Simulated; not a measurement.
# Se_O in CaO (Fm-3m), charge 0, part 2 of 2

How does the lattice of CaO (Fm-3m) respond to Se_O at charge 0, and which states lie at the filling edge? The model is a cell of 54 host atoms with 1 O taken out and 1 Se put in.

Plane-wave PAW DFT, r2SCAN; relaxation and single points of a defect supercell.

So far: The starting structure; Geometry, r2SCAN.

### Step 3. Single point on the relaxed structure

Level of this step: plane-wave PAW DFT, r2SCAN; single point of a neutral defect supercell on the structure relaxed with r2SCAN; PAW set soft_1.

Defect states can disperse in a cell of this size, so the energy is taken again at a 2×2×2 shifted mesh, on the relaxed structure. This run also reports how far each state near the gap is spread.

The sampling is now a 2×2×2 shifted mesh.

q0.point/input.yaml

```yaml
crystal:
  checkpoint: "../q0.relax.run"
  host: checkpoint
basis:
  ecutwfc: 500
  xc_grid: 2
hamiltonian:
  xc: r2scan
  pseudopotentials: { kind: paw, paw: { folder: soft_1 } }
kpoints:
  mp_grid: { grid: [2, 2, 2], shift: [0.5, 0.5, 0.5] }
scf:
  occupations: { method: fermi_dirac, width: 0.01 }
  max_iter: 80
output:
  forces: true
  eigenvalues: true
  charged_corrections:
    epsilon: 3.85
    static_epsilon: 16.67
    defect_position: [0.5, 0.5, 0.5]
  eigenstates: { localisation: true }
  populations: true
  band_densities: [{ bands: [v1, v1] }, { bands: [c1, c1] }]
  write_density: true
  write_potential: true
  volumetric_format: npy
  elf: true
checkpoint:
  read: "../q0.relax.run"
  write: "../q0.point.run"
  compress: false
  write_wavefunctions: false
  write_every: 100000
```

Started as:

```bash
dft run input.yaml --threads 4 --pin off --max-ram 15073MiB --backend cpu --events-out ev --progress --plain --runs-dir out
```

Numbers of over 12 decimals in the logs are rounded to 6 here.

What it wrote:

```text
[...]
crystal.checkpoint: the structure is that of <dir>, a `relax` run, at its step 6: its result, under r2scan at a charge of 0 e; 54 atoms read, 0 with a starting moment; crystal.structure_sha256 for this input is
[...]
Crystal: 54 atoms, lattice volume = 744.345 Å³
Basis set: ecut = 500 eV, 18883 PW (Γ), exchange–correlation on 150×150×150 points (8 copies of the dense FFT grid, shifted against one another)
Bands: 275, of which v1, the nominal top of the filled ones, is band 221 counted from 1 (220 counted from 0)
Symmetry: 1 space group operations
[...]
k-points: 4 of 8 (time reversal used)
[...]
SCF iter   6: F=-69547.888021 eV  HF=-69547.888021 eV  |F-HF|=4.80e-9  |Δ(HF+E_count)|=   1.99e-7  Δρ=2.47e-6  dr2=3.26e-8  dr2_τ=5.13e-9  ethr=2.26e-11  ⟨swp⟩=20.0  Hψ=9685  notcnv=0
SCF 1 converged in 6 iterations: F = -69547.888021 eV  dr2 = 3.26e-8
[...]
SCF converged after 6 iterations
Free energy (F): -69547.888021 eV
[...]
Internal energy: -69547.888021 eV  (E = F + TS)
E sigma→0 (E₀):  -69547.888021 eV
Fermi energy:    10.012269 eV
[...]
--- Forces (eV/Å), atoms counted from 1 ---
  atom   1  Ca    -0.00188535     0.00133960    -0.00054593
  atom   2  O     -0.00107049     0.00065918    -0.00071445
  [... 13 atoms left out ...]
  atom  16  O      0.00090299     0.00006374    -0.00065705
  [... 11 atoms left out ...]
  atom  28  Se     0.00018600    -0.00002043     0.00003157
  atom  29  Ca    -0.00562398    -0.00227740    -0.00234338
  [... 2 atoms left out ...]
  atom  32  O     -0.00059361     0.00056800     0.00100074
  atom  33  Ca    -0.00400800    -0.00148064    -0.00435123
  atom  34  O      0.00220580     0.00088277     0.00065586
  atom  35  Ca     0.00084828     0.00434687     0.00470789
  [... 9 atoms left out ...]
  atom  45  Ca    -0.00396337    -0.00277278    -0.00550966
  [... 1 atom left out ...]
  atom  47  Ca     0.00173238     0.00394978     0.00260391
  [... 3 atoms left out ...]
  atom  51  Ca     0.00301175     0.00329636     0.00105881
  [... 3 atoms left out ...]
  max |Σ_I F_I| component: 6.65e-2 eV/Å
--- Band table (eV) ---
[...]
[... further k-points left out ...]
--- Löwdin populations: 54 sites ---
  site symbol       q [e]
     0     Ca      8.3267
     1      O      7.3665
  [... 13 atoms left out ...]
    15      O      7.3657
  [... 11 atoms left out ...]
    27     Se     17.3350
    28     Ca      8.3389
  [... 2 atoms left out ...]
    31      O      7.3657
    32     Ca      8.3389
    33      O      7.3656
    34     Ca      8.3389
  [... 9 atoms left out ...]
    44     Ca      8.3389
  [... 1 atom left out ...]
    46     Ca      8.3389
  [... 3 atoms left out ...]
    50     Ca      8.3389
  [... 3 atoms left out ...]
  spilling = 0.018141 (of n_electrons = 442.000000)
--- Band densities, each state counted as filled ---
  window                                       electrons  max residual (eV)  cut levels
  bands: [v1, v1]                               2.000000             2.8e-9           1
  bands: [c1, c1]                               2.000000             2.3e-5           1
```

Run time: 1.9 min. Hardware: 4 threads of Arm Neoverse V1, shared host; peak memory 4.8 GiB.

The column dr2 measures how far the density is from self-consistency, as an energy; F and HF (Harris–Foulkes) agree once it is small.

Under r2SCAN at a 2×2×2 shifted mesh the largest force component on this structure is 0.01 eV/Å.

From eigenstates.tsv, first k-point; energies on the run's zero. The participation number counts the atoms that a state is spread over, of 54; bands count from 0.

| spin | band | energy (eV) | occupation | participation | largest share on | share |
| --- | --- | --- | --- | --- | --- | --- |
| both | 215 | 7.382 | 2.00 | 21.9 | O8 | 0.07 |
| both | 216 | 7.481 | 2.00 | 21.3 | O8 | 0.07 |
| both | 217 | 7.481 | 2.00 | 21.2 | O20 | 0.07 |
| both | 218 | 7.858 | 2.00 | 5.3 | Se28 | 0.41 |
| both | 219 | 7.972 | 2.00 | 6.0 | Se28 | 0.38 |
| both | 220 | 7.972 | 2.00 | 6.0 | Se28 | 0.38 |
| both | 221 | 12.268 | 0.00 | 46.0 | Ca29 | 0.03 |
| both | 222 | 12.268 | 0.00 | 46.0 | Ca33 | 0.03 |
| both | 223 | 12.367 | 0.00 | 45.1 | Ca29 | 0.03 |
| both | 224 | 12.723 | 0.00 | 44.6 | Ca33 | 0.03 |
| both | 225 | 12.723 | 0.00 | 44.6 | Ca29 | 0.03 |

Under r2SCAN at the first k-point of a 2×2×2 shifted mesh, the highest filled state is spread over 6 of 54 atoms, and the lowest empty one, 4.30 eV above it, is spread over 46 of 54 atoms.

Löwdin populations of the atoms near the centre, and their excess over far atoms of the same element, which can also hold differences between inequivalent host sites (the log counts sites from 0):

| atom | distance from the centre (Å) | electrons | excess |
| --- | --- | --- | --- |
| Se28 | 0.01 | 17.335 | - |
| Ca33 | 2.60 | 8.339 | 0.005 |
| Ca35 | 2.60 | 8.339 | 0.005 |
| Ca51 | 2.60 | 8.339 | 0.005 |
| Ca29 | 2.61 | 8.339 | 0.005 |
| Ca45 | 2.61 | 8.339 | 0.005 |
| Ca47 | 2.61 | 8.339 | 0.005 |
| O16 | 3.43 | 7.366 | -0.004 |

Smooth density of the highest filled band in the ac plane at fractional y = 0.500, through the centre, with atoms of O and Se within 0.45 Å of it.

Ten even steps from '_' (-0.05 Å⁻³) to '@' (0.14 Å⁻³), each cell a mean:
```
::::::::::::::::::::::::::::::::::::::::::::::::::::::::::
::--------::::::::::::::::::::::::::::::::::::::::::::::::
::::--****--::::::::::::::------::::::::::::::::::::::::::
::::--==##++--::::::::::::--==--::::::::::::::::::::::::::
::::::::--%%##--::::::::::--==--::::::::::::::::::::::::::
::::::::::--==--::::::::::::::--::::::::::::::::::::::::::
::::::::::::::::::::::::::::::::::::::::::::::::::::::::::
::::::::::::::::::::--------::::::::::::::::::::::::::::::
::::::::::::::::::--==++++==--::::::::::::::::::::::::::::
::::::::::::::::::--==##@@%%++--::::::::::::::::::::::::::
::::::--::--::::::--==**@@%%++==----::::::::----::::::::::
::::::--====--::::::--==**==__::====--::::::--======--::::
::::::--------::::::::----==::--####==--::::::--------::::
::::::::::::::::::::::::::--==##@@@@**==--::::::::::::::::
::::::::::::::::::::::::::::--++####++==--::::::::::::::::
::::::::::::::::::::::::::::::--======--::::::::::::::::::
::::::::::::::::::::::::::::::::::----::::::::::::::::::::
::::::::::::::::::::::::::::::::::::::::::::----::::::::::
::::::::::::::::::::::::::------::::::::::--==**==::::::::
::::::::::::::::::::::::::--==--::::::::::::==####--::::::
::::::::::::::::::::::::::--==--::::::::::::::--++%%++--::
::::::::::::::::::::::::::::----::::::::::::::::--++==--::
::::::::::::::::::::::::::::::::::::::::::::::::::------::
::::::::::::::::::::::::::::::::::::::::::::::::::::::::::
```
Columns run along a (10.2 Å), rows up along c (10.2 Å). Atoms in or near the plane, at fractional coordinates: O at (0.17, 0.17), O at (0.16, 0.50), O at (0.16, 0.84), O at (0.50, 0.16), Se at (0.50, 0.50), O at (0.50, 0.84), O at (0.84, 0.16), O at (0.84, 0.50), O at (0.83, 0.83).

Smooth density of the lowest empty band in the ac plane at fractional y = 0.500, through the centre, with atoms of O and Se within 0.45 Å of it.

Ten steps, logarithmic in the rise over the least value, from '0' (0.42 × 1e-3 Å⁻³) to '9' (4.25 × 1e-3 Å⁻³), each cell a mean:
```
88777899998777788988777778899
87545689998644568998764457899
86426667998645766788754466688
87567865788646886678765787567
88767623688766875578875676357
99975414689986554578987555357
99997666789998765679999766667
89998888889999887788999888888
87777889998888888888887778898
86555679999877788888765567899
86446657899865667888754566688
87568865788876876888755888667
88668764678876775788875686557
88875544678887766789997554457
89987666778888888889999876667
88888888888888889998999888888
87777889998777789998877788999
87555679998754568999765467999
86336657898645666888750056789
87557865788657885678764677578
87657755678766875578876676457
88865424688876653579998653357
89987666788998765678999866667
88888888888888887788999887888
```
Columns run along a (10.2 Å), rows up along c (10.2 Å). Atoms in or near the plane, at fractional coordinates: O at (0.17, 0.17), O at (0.16, 0.50), O at (0.16, 0.84), O at (0.50, 0.16), Se at (0.50, 0.50), O at (0.50, 0.84), O at (0.84, 0.16), O at (0.84, 0.50), O at (0.83, 0.83).

Electrostatic potential energy in the ac plane at fractional y = 0.500, through the centre, with atoms of O and Se within 0.45 Å of it. With pseudopotentials it is smooth inside the atoms' cores, unlike the true potential.

Values in eV, 13 rows by 16 columns, each cell a mean:
```
 11  11  11  11   9  10  12  11  11  10  10  12  11  11  10  10
 11   0 -21  -1  11  10  10 -18 -12  10  10  12  -8 -17   6  11
 10   9 -12 -15  11  11  12  -2 -20   3  11  11   5 -19  -8  12
 10   9  11  11  13  12  11  12  12  12  11   9  10  11  11  12
 11  11  11  11  11  11   9   9  11  11  11  11  11  11  10  10
 11   4  -6   8  12  11   0  -2   0   8  11  12   1  -5  10  10
 11   5 -24 -16  12  12   5   3  10  -2  10  12   0 -26 -10  11
 10  10   7   3  12  11  11   5  -1  -2   9  11  12   6   4  12
 10  10  11  11  10  11  11  12  11  10  11  12  11  11  10  10
 11  10   5  11  10  10  12   7  11  11  11  12   9   8  11   9
 11   3 -25 -11  11  11  10 -20 -19   8  11  12  -6 -25  -1  11
 10  11  -1  -9  10  10  11   4 -12   4  11  10   9  -8  -6  12
 10  10  11  11  11  10  10  11  12  11  11   9  10  11  11  11
```
Columns run along a (10.2 Å; values clipped at the 3rd and 97th percentile), rows up along c (10.2 Å). Atoms in or near the plane, at fractional coordinates: O at (0.17, 0.17), O at (0.16, 0.50), O at (0.16, 0.84), O at (0.50, 0.16), Se at (0.50, 0.50), O at (0.50, 0.84), O at (0.84, 0.16), O at (0.84, 0.50), O at (0.83, 0.83).

From the caveats of place-levels on the r2SCAN run of this state at a 2×2×2 shifted mesh, each cut to its opening words:

- charge 0: its alignment with the host at atomic sites is doubtful: the cell is too small to show whether the defect's potential has decayed: take a larger one

### Step 4. Outcome

| Property | Result |
| --- | --- |
| charge | 0 |
| total moment | none, the run has no spin polarisation |
| energy gained in the first finished relaxation of this state as set up | 3.50 eV, from the randomly displaced start |
| largest displacement from the ideal sites | 0.21 Å |
| neighbours of Se28 | Ca 2.60, Ca 2.60, Ca 2.60, Ca 2.60, Ca 2.60, Ca 2.60 Å |
| move of Se28 off its site | 0.00 Å |
| highest filled state at the first k-point | spread over 6 of 54 atoms |
| lowest empty state at the first k-point | 4.30 eV above it, spread over 46 of 54 atoms |

What this shows: At charge 0 the cell relaxes by 3.50 eV from its start (a figure that depends in part on that start) in its first finished relaxation; after the last one (r2SCAN) atoms stand up to 0.21 Å from the ideal sites; at the first k-point the highest filled state is spread over 6 of 54 atoms and the lowest empty one lies 4.30 eV above it. place-levels (r2SCAN) holds charge 0 at 0 μB, and puts (+1/0) at 0.00 eV and (0/−1) at 4.23 eV (with band filling) above the valence top, with a gap of 4.20 eV. The energy fell by 3.498 eV from the randomly displaced start; against the sites as typed, Ca33 ends farthest off, by 0.21 Å, once the mean shift is taken out. Limits: r2SCAN makes the gap too small and tends to spread out bound carriers.

[Logs are printed without paths, hosts, clocks, repeated set-up lines and the standing remarks that a program may print on its own settings, such as how far it seeks lower states.]

[Hosts, paths, dates, database ids (printed as entryN), source tags and the programs' standing remarks are cut or masked in the printed files.]

[A defect's name tells the site on which it was built; relaxed atoms can leave that site.]

[For some hosts the program warned that the k-mesh of the response run may be too coarse for force constants and the static dielectric constant; such warnings are not shown here.]
